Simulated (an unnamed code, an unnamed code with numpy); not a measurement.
# NaI: gap against V/V0, fitted and tested on a withheld row

System: NaI, 2 Na and 2 I in the cell, space group I4_1/amd. Cell as run: a = 7.841, b = 7.841, c = 7.841 Å, angles 148.2, 148.2, 45.6°, 4 atoms. From the study “NaI: band edges against volume”.

Method: DFT LDA, scalar-relativistic, plane waves, PAW (unnamed code). Settings shared by all rows: cutoff 420 eV, 10×10×10 k-mesh. A parabola through the 4 points from -0.4 to 0.8 GPa with the conduction minimum at Γ gives a gap of 2.50 eV and a slope of -267 meV/GPa at zero pressure. Semilocal functionals usually give gaps that are too small, and light masses that are too light along with them. Spin–orbit coupling is left out, which can shift and split bands of the heavier elements.

Results; the value marked ? is withheld:

```csv
V/V0,gap (eV)
0.85,2.2124
0.9,2.2886
0.94,?
0.97,2.4249
1.03,2.5655
1.06,2.6460
```

Choose a law, fit it, and give the withheld gap (V/V0 = 0.94).

**Law.** While the same band edges bound the gap, it moves smoothly with the deformation; a parabola in u = ln(V/0.97) holds the slope and its change. In symbols, E_g = c0 + c1 u + c2 u², with gap in eV.

**Fit.** Least squares on 5 rows gives c0 = 2.42493, c1 = 2.12856 and c2 = 3.95782.

| V/V0 | u | computed | fit | computed − fit |
| --- | --- | --- | --- | --- |
| 0.85 | -0.13206 | 2.2124 | 2.21286 | -0.00046 |
| 0.9 | -0.074901 | 2.2886 | 2.28770 | 0.00090 |
| 0.97 | 0 | 2.4249 | 2.42493 | -0.00003 |
| 1.03 | 0.060018 | 2.5655 | 2.56694 | -0.00144 |
| 1.06 | 0.088728 | 2.6460 | 2.64495 | 0.00105 |

The slope at u = 0 is 2.13 eV per unit of ln V, the volume deformation potential of the gap.

**Prediction.** At V/V0 = 0.94, u = -0.031416, so the law predicts 2.36197 eV. The computed value is 2.3649 eV, 0.00293 above the prediction (0.1 % of it). The row lies between fitted rows, so this is an interpolation. The miss is 3.2 times the rms residual of the fit, 0.00091.

Wall times in the study that this comes from, which may hold more runs than are used here (unnamed code, LDA, NaI, 4 atoms, cutoff 420 eV), all on 4 threads of Arm Neoverse V2, shared host:

| run | k-mesh | dense mesh | runs | wall time |
| --- | --- | --- | --- | --- |
| SCF | 6×6×6 | – | 1 | 1.8 s |
| cell relaxation | 8×8×8 | – | 1 | 24 s |
| cell relaxation | 10×10×10 | – | 8 | 11 to 22 s each |
| SCF, dense-mesh levels and bands, from a saved state | 10×10×10 | 14×14×14 | 6 | 14 to 17 s each |
| SCF and states at listed k-points, from a saved state | 10×10×10 | – | 17 | 5 to 10 s each |

[Launcher and loader lines and one remark on files are left out of these logs.]

[Logs are printed without paths, hosts, clocks, repeated set-up lines and the standing remarks that a program may print on its own settings, such as how far it seeks lower states.]

[Hosts, paths, dates, database ids (printed as entryN), source tags and the programs' standing remarks are cut or masked in the printed files.]
